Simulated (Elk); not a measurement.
**Cost against accuracy in the optics of As**

How far do the settings move the optical read-outs of As? The cell comes from an older database entry, whose edges can differ from later determinations, mostly by under a per cent.

Main program and level: Elk 11.2.3 (patched build); DFT, LDA, all-electron APW+lo, Dirac cores, scalar-relativistic bands, independent-particle optical response without local fields.

Report form: the programs' logs are mostly left out.

The database entry behind the starting cell differs from later determinations by our own check (old inner coordinate), so it need not match the best structure at ambient conditions.

### Step 1. Starting point

The structure is trigonal, space group R-3m (No. 166). The conventional cell has a = 3.762 Å, b = 3.762 Å, c = 10.542 Å, α = 90.00°, β = 90.00°, γ = 120.00°. Nearest to As lie 3 As at 2.51 Å.

### Step 2. Ground state

The self-consistent density comes first; it also tells whether there is a gap, which decides the occupations and the need for a Drude term.

This step: DFT, LDA, all-electron APW+lo, Dirac cores, scalar-relativistic bands, ground state (Elk 11.2.3 (patched build)).

File elk.in:

```
tasks
  0
  120

xctype
  3

nempty
  12

lorbcnd
  .true.

rgkmax
  7.0

swidth
  0.0018375

maxscl
  100

epsengy
  1e-05

sppath
  './'

avec
  3.554191034552 2.052013150519 6.640614754571
  -3.554191034552 2.052013150519 6.640614754571
  0.000000000000 -4.104026301132 6.640614754542

atoms
  1
  'As.in'
  2
  0.226000000000 0.226000000000 0.226000000000   0.000 0.000 0.000
  0.774000000000 0.774000000000 0.774000000000   0.000 0.000 0.000

ngridk
  10 10 10
```

The run is started by

```console
$ OMP_NUM_THREADS=4 elk
```

Elapsed: 13 s, on 4 threads of Arm Neoverse V1, shared host; peak memory 0.08 GiB.

Numbers from this step:

| Quantity | Value |
| --- | --- |
| total energy | -4516 Ha |
| Fermi energy | 6.463 eV |
| DOS at the Fermi level | 0.2354 states/eV/cell |

There are states at the Fermi level within the smearing, so the occupations stay smeared and the carriers get a Drude term.

### Step 3. Independent particles

The spectrum is a sum over vertical transitions between filled and empty bands at the fixed density, so many empty bands are needed.

This step: DFT, LDA, all-electron APW+lo, Dirac cores, scalar-relativistic bands, independent-particle optical response without local fields (Elk 11.2.3 (patched build)).

Edit elk.in of step 2 so:

```diff
@@ -1,4 +1,10 @@
 tasks
-  0
-  120
+  121
+
+optcomp
+  1 1
+  3 3
+
+intraband
+  .true.
 
@@ -17,9 +23,7 @@
 swidth
-  0.0018375
+  0.0055124
 
-maxscl
-  100
-
-epsengy
-  1e-05
+wplot
+  400 100 0
+  0.0 0.58799
```

The run is started by

```console
$ OMP_NUM_THREADS=4 elk
```

The job ended after 2.7 s (4 threads; peak memory 0.03 GiB).

This step gave:

| Item | Value |
| --- | --- |
| Drude plasma energy, first axis | 2.708 eV |

The Im ε has structure finer than the step of the table below, so its rows give means over 0.5 eV, whole bins alone (the curve runs from 0.32 to 16.0 eV). Peaks (eV: height): E ∥ x 0.72: 46.1, 1.28: 41.2, 1.80: 55.5; E ∥ z 1.84: 32.5, 2.92: 35.9.

Sum at mesh points, not converged in k. Im ε against photon energy; means over each step:

```
photon energy (eV)  E ∥ x  E ∥ z
               1.0   34.0   10.2
               1.5   41.8   18.3
               2.0   36.3   21.8
               2.5   24.7   22.1
               3.0   23.4   34.0
               3.5   18.2   23.0
               4.0   14.3   15.9
               4.5   9.94   9.87
               5.0   8.67   7.69
               5.5   8.47   6.35
               6.0   5.95   5.56
               6.5   3.77   3.66
               7.0   2.67   2.67
               7.5   2.24   2.83
               8.0   2.47   3.77
               8.5   2.62   4.22
               9.0   2.64   3.28
               9.5   1.99   2.57
              10.0   1.68   2.11
              10.5   1.35   1.97
              11.0   1.09   1.41
              11.5   1.04   1.32
              12.0  0.869   1.15
              12.5  0.765  0.971
              13.0  0.614  0.814
              13.5  0.564  0.777
              14.0  0.559  0.706
              14.5  0.505  0.642
              15.0  0.456  0.518
              15.5  0.407  0.482
```

### Step 4. Ground state with PBE

The potential changes, so the ground state is converged anew from the last density.

This step: DFT, PBE, all-electron APW+lo, Dirac cores, scalar-relativistic bands, ground state (Elk 11.2.3 (patched build)).

Edit elk.in of step 3 so:

```diff
@@ -1,13 +1,7 @@
 tasks
-  121
-
-optcomp
-  1 1
-  3 3
-
-intraband
-  .true.
+  1
+  120
 
 xctype
-  3
+  20
 
@@ -23,7 +17,9 @@
 swidth
-  0.0055124
+  0.0018375
 
-wplot
-  400 100 0
-  0.0 0.58799
+maxscl
+  100
+
+epsengy
+  1e-05
```

The run is started by

```console
$ OMP_NUM_THREADS=4 elk
```

Wall time 16 s (4 threads); peak memory 0.11 GiB; 56 s of CPU time.

Numbers from this step:

- total energy: -4522 Ha
- Fermi energy: 6.840 eV
- DOS at the Fermi level: 0.2157 states/eV/cell

### Step 5. Functional PBE

Another local or semilocal functional on the same cell shows how much of the result is the choice of functional.

This step: DFT, PBE, all-electron APW+lo, Dirac cores, scalar-relativistic bands, independent-particle optical response without local fields (Elk 11.2.3 (patched build)).

Edit elk.in of step 4 so:

```diff
@@ -1,4 +1,10 @@
 tasks
-  1
-  120
+  121
+
+optcomp
+  1 1
+  3 3
+
+intraband
+  .true.
 
@@ -17,9 +23,7 @@
 swidth
-  0.0018375
+  0.0055124
 
-maxscl
-  100
-
-epsengy
-  1e-05
+wplot
+  400 100 0
+  0.0 0.58799
```

The run is started by

```console
$ OMP_NUM_THREADS=4 elk
```

Elapsed: 2.8 s, on 4 threads; peak memory 0.03 GiB.

Read-outs, printed or worked out from the files:

| Item | Value |
| --- | --- |
| Drude plasma energy, first axis | 2.561 eV |

The Im ε, E ∥ x has structure finer than the step of the table below, so its rows give means over 0.5 eV, whole bins alone (the curve runs from 0.32 to 16.0 eV). Peaks (eV: height): base run 0.72: 46.1, 1.28: 41.2, 1.80: 55.5; functional PBE 0.72: 41.4, 1.84: 52.3.

The runs together, line E ∥ x. Table of Im ε, E ∥ x by photon energy; means over each step:

```
photon energy (eV)  base run  functional PBE
               1.0      34.0            31.6
               1.5      41.8            39.1
               2.0      36.3            37.3
               2.5      24.7            23.9
               3.0      23.4            23.4
               3.5      18.2            18.7
               4.0      14.3            14.7
               4.5      9.94            10.4
               5.0      8.67            8.89
               5.5      8.47            8.57
               6.0      5.95            6.17
               6.5      3.77            3.94
               7.0      2.67            2.75
               7.5      2.24            2.26
               8.0      2.47            2.46
               8.5      2.62            2.59
               9.0      2.64            2.69
               9.5      1.99            1.98
              10.0      1.68            1.71
              10.5      1.35            1.38
              11.0      1.09            1.08
              11.5      1.04            1.05
              12.0     0.869           0.873
              12.5     0.765           0.768
              13.0     0.614           0.622
              13.5     0.564           0.561
              14.0     0.559           0.558
              14.5     0.505           0.500
              15.0     0.456           0.452
              15.5     0.407           0.410
```

The Drude plasma energy along the first axis goes from 2.71 to 2.56 eV, at about the same cost with the bands' step included (this step alone took 2.8 s, against 2.7 s).

### Step 6. Ground state with TB-mBJ

This step: DFT, mBJ, all-electron APW+lo, Dirac cores, scalar-relativistic bands, ground state (Elk 11.2.3 (patched build)).

Edit elk.in of step 5 so:

```diff
@@ -1,13 +1,10 @@
 tasks
-  121
-
-optcomp
-  1 1
-  3 3
-
-intraband
-  .true.
+  1
+  120
 
 xctype
-  20
+  100 208 12
+
+metagga
+  .true.
 
@@ -23,7 +20,9 @@
 swidth
-  0.0055124
+  0.0018375
 
-wplot
-  400 100 0
-  0.0 0.58799
+maxscl
+  100
+
+epsengy
+  1e-05
```

The run is started by

```console
$ OMP_NUM_THREADS=4 elk
```

Wall time 69 s (4 threads); peak memory 0.17 GiB.

This step gave:

| Quantity | Value |
| --- | --- |
| Fermi energy | 7.259 eV |
| DOS at the Fermi level | 0.1604 states/eV/cell |

### Step 7. Functional TB-mBJ

TB-mBJ opens gaps towards measured values at semilocal cost, and tends to narrow the bands.

This step: DFT, mBJ, all-electron APW+lo, Dirac cores, scalar-relativistic bands, independent-particle optical response without local fields (Elk 11.2.3 (patched build)).

Edit elk.in of step 6 so:

```diff
@@ -1,4 +1,10 @@
 tasks
-  1
-  120
+  121
+
+optcomp
+  1 1
+  3 3
+
+intraband
+  .true.
 
@@ -20,9 +26,7 @@
 swidth
-  0.0018375
+  0.0055124
 
-maxscl
-  100
-
-epsengy
-  1e-05
+wplot
+  400 100 0
+  0.0 0.58799
```

The run is started by

```console
$ OMP_NUM_THREADS=4 elk
```

The job ended after 2.8 s (4 threads; peak memory 0.04 GiB).

This step gave:

- Drude plasma energy, first axis: 2.157 eV

TB-mBJ gaps from this build of Elk lie 0.1 to 0.25 eV off published all-electron values in test cases.

The Im ε, E ∥ x has structure finer than the step of the table below, so its rows give means over 0.5 eV, whole bins alone (the curve runs from 0.32 to 16.0 eV). Peaks (eV: height): base run 0.72: 46.1, 1.28: 41.2, 1.80: 55.5; functional TB-mBJ 0.96: 25.5, 2.08: 38.3.

The runs together, line E ∥ x. Im ε, E ∥ x against photon energy; means over each step:

```
photon energy (eV)  base run  functional TB-mBJ
               1.0      34.0               20.4
               1.5      41.8               27.5
               2.0      36.3               35.3
               2.5      24.7               21.3
               3.0      23.4               21.5
               3.5      18.2               21.4
               4.0      14.3               15.0
               4.5      9.94               12.5
               5.0      8.67               9.45
               5.5      8.47               8.66
               6.0      5.95               7.42
               6.5      3.77               5.46
               7.0      2.67               3.34
               7.5      2.24               2.55
               8.0      2.47               2.37
               8.5      2.62               2.52
               9.0      2.64               2.78
               9.5      1.99               2.12
              10.0      1.68               1.85
              10.5      1.35               1.57
              11.0      1.09               1.11
              11.5      1.04               1.10
              12.0     0.869              0.935
              12.5     0.765              0.789
              13.0     0.614              0.666
              13.5     0.564              0.576
              14.0     0.559              0.570
              14.5     0.505              0.519
              15.0     0.456              0.452
              15.5     0.407              0.433
```

The Drude plasma energy along the first axis goes from 2.71 to 2.16 eV, at 4.5 times the base run's time with the bands' step included (this step alone took 2.8 s, against 2.7 s).

### Step 8. Ground state with TB-mBJ and spin-orbit coupling

This step: DFT, mBJ, all-electron APW+lo, Dirac cores, scalar-relativistic bands with second-variational spin-orbit coupling, ground state (Elk 11.2.3 (patched build)).

Edit elk.in of step 7 so:

```diff
@@ -1,10 +1,4 @@
 tasks
-  121
-
-optcomp
-  1 1
-  3 3
-
-intraband
-  .true.
+  1
+  120
 
@@ -25,8 +19,16 @@
 
+spinorb
+  .true.
+
+cmagz
+  .true.
+
 swidth
-  0.0055124
+  0.0018375
 
-wplot
-  400 100 0
-  0.0 0.58799
+maxscl
+  100
+
+epsengy
+  1e-05
```

The run is started by

```console
$ OMP_NUM_THREADS=4 elk
```

The job ended after 2 min (4 threads; peak memory 0.46 GiB).

This step gave:

* Fermi energy: 7.254 eV
* DOS at the Fermi level: 0.1640 states/eV/cell
* total moment: -3.06e-21 μB

### Step 9. Spin-orbit coupling, TB-mBJ

Spin-orbit coupling splits p, d and f bands, most on heavy atoms, and doubles the states to solve for.

This step: DFT, mBJ, all-electron APW+lo, Dirac cores, scalar-relativistic bands with second-variational spin-orbit coupling, independent-particle optical response without local fields (Elk 11.2.3 (patched build)).

Edit elk.in of step 8 so:

```diff
@@ -1,4 +1,10 @@
 tasks
-  1
-  120
+  121
+
+optcomp
+  1 1
+  3 3
+
+intraband
+  .true.
 
@@ -26,9 +32,7 @@
 swidth
-  0.0018375
+  0.0055124
 
-maxscl
-  100
-
-epsengy
-  1e-05
+wplot
+  400 100 0
+  0.0 0.58799
```

The run is started by

```console
$ OMP_NUM_THREADS=4 elk
```

Run time: 11 s. Hardware: 4 threads; peak memory 0.04 GiB; 42 s of CPU time.

This step gave:

```
Drude plasma energy, first axis : 2.113 eV
```

TB-mBJ gaps from this build of Elk lie 0.1 to 0.25 eV off published all-electron values in test cases.

The Im ε, E ∥ x has structure finer than the step of the table below, so its rows give means over 0.5 eV, whole bins alone (the curve runs from 0.32 to 16.0 eV). Peaks (eV: height): functional TB-mBJ 0.96: 25.5, 2.08: 38.3; spin-orbit coupling, TB-mBJ 0.96: 25.6, 2.08: 38.3.

The runs together, line E ∥ x. Table of Im ε, E ∥ x by photon energy; means over each step:

```
photon energy (eV)  functional TB-mBJ  spin-orbit coupling, TB-mBJ
               1.0               20.4                         20.5
               1.5               27.5                         27.7
               2.0               35.3                         35.3
               2.5               21.3                         21.3
               3.0               21.5                         21.4
               3.5               21.4                         21.4
               4.0               15.0                         15.1
               4.5               12.5                         12.5
               5.0               9.45                         9.42
               5.5               8.66                         8.69
               6.0               7.42                         7.36
               6.5               5.46                         5.47
               7.0               3.34                         3.36
               7.5               2.55                         2.55
               8.0               2.37                         2.39
               8.5               2.52                         2.53
               9.0               2.78                         2.76
               9.5               2.12                         2.12
              10.0               1.85                         1.86
              10.5               1.57                         1.57
              11.0               1.11                         1.11
              11.5               1.10                         1.10
              12.0              0.935                        0.936
              12.5              0.789                        0.791
              13.0              0.666                        0.667
              13.5              0.576                        0.578
              14.0              0.570                        0.570
              14.5              0.519                        0.521
              15.0              0.452                        0.453
              15.5              0.433                        0.433
```

Against “functional TB-mBJ”: The Drude plasma energy along the first axis goes from 2.16 to 2.11 eV, at 1.8 times that run's time with the bands' step included (this step alone took 11 s, against 2.8 s).

### Step 10. Cost and result

Times include the step that made the bands; memory is that of the last step alone.

Times are for 4 threads of Arm Neoverse V1, shared host. The series side by side:

```
no.                          run  Drude plasma energy, first axis (eV)     time  memory (GiB)
  1        independent particles                                 2.708     16 s          0.03
  2               functional PBE                                 2.561     19 s          0.03
  3            functional TB-mBJ                                 2.157     71 s          0.04
  4  spin-orbit coupling, TB-mBJ                                 2.113  2.1 min          0.04
```

### Step 11. What came out

```yaml
drude_plasma_energy_first_axis: 2.71 eV
```

In words: The Drude plasma energy along the first axis moves most in “functional TB-mBJ” (-20 %), “functional PBE” (-5 %) and “spin-orbit coupling, TB-mBJ, against functional TB-mBJ” (-2 %). Along x the bare Drude plasma energy is 2.7 eV; Re ε first rises through zero at 0.33 eV, far lower, because interband transitions screen the carriers. Im ε is 32 there, so the loss peak at that energy is weak. Across the runs of step 10 the Drude plasma energy, first axis runs from 2.11 eV (spin-orbit coupling, TB-mBJ) to 2.71 eV (independent particles), while the wall time spans a factor of 8.1. The carriers' damping of 0.15 eV is typed, not computed; at 0.8 eV the carriers give 6 % of Im ε along the first axis; the rest comes from the sum over bands, which at low energy also holds close bands and the noise of the mesh. In the base run the sum runs over mesh points 0.20 Å⁻¹ apart with no interpolation, so peaks are partly noise of the mesh, and the Drude plasma energy, a sum over the Fermi surface, isn't converged.

[Machine, clock and banner lines and Python warnings are left out of the logs.]

[Logs are printed without paths, hosts, clocks, repeated set-up lines and the standing remarks that a program may print on its own settings, such as how far it seeks lower states.]

[Hosts, paths, dates, database ids (printed as entryN), source tags and the programs' standing remarks are cut or masked in the printed files.]
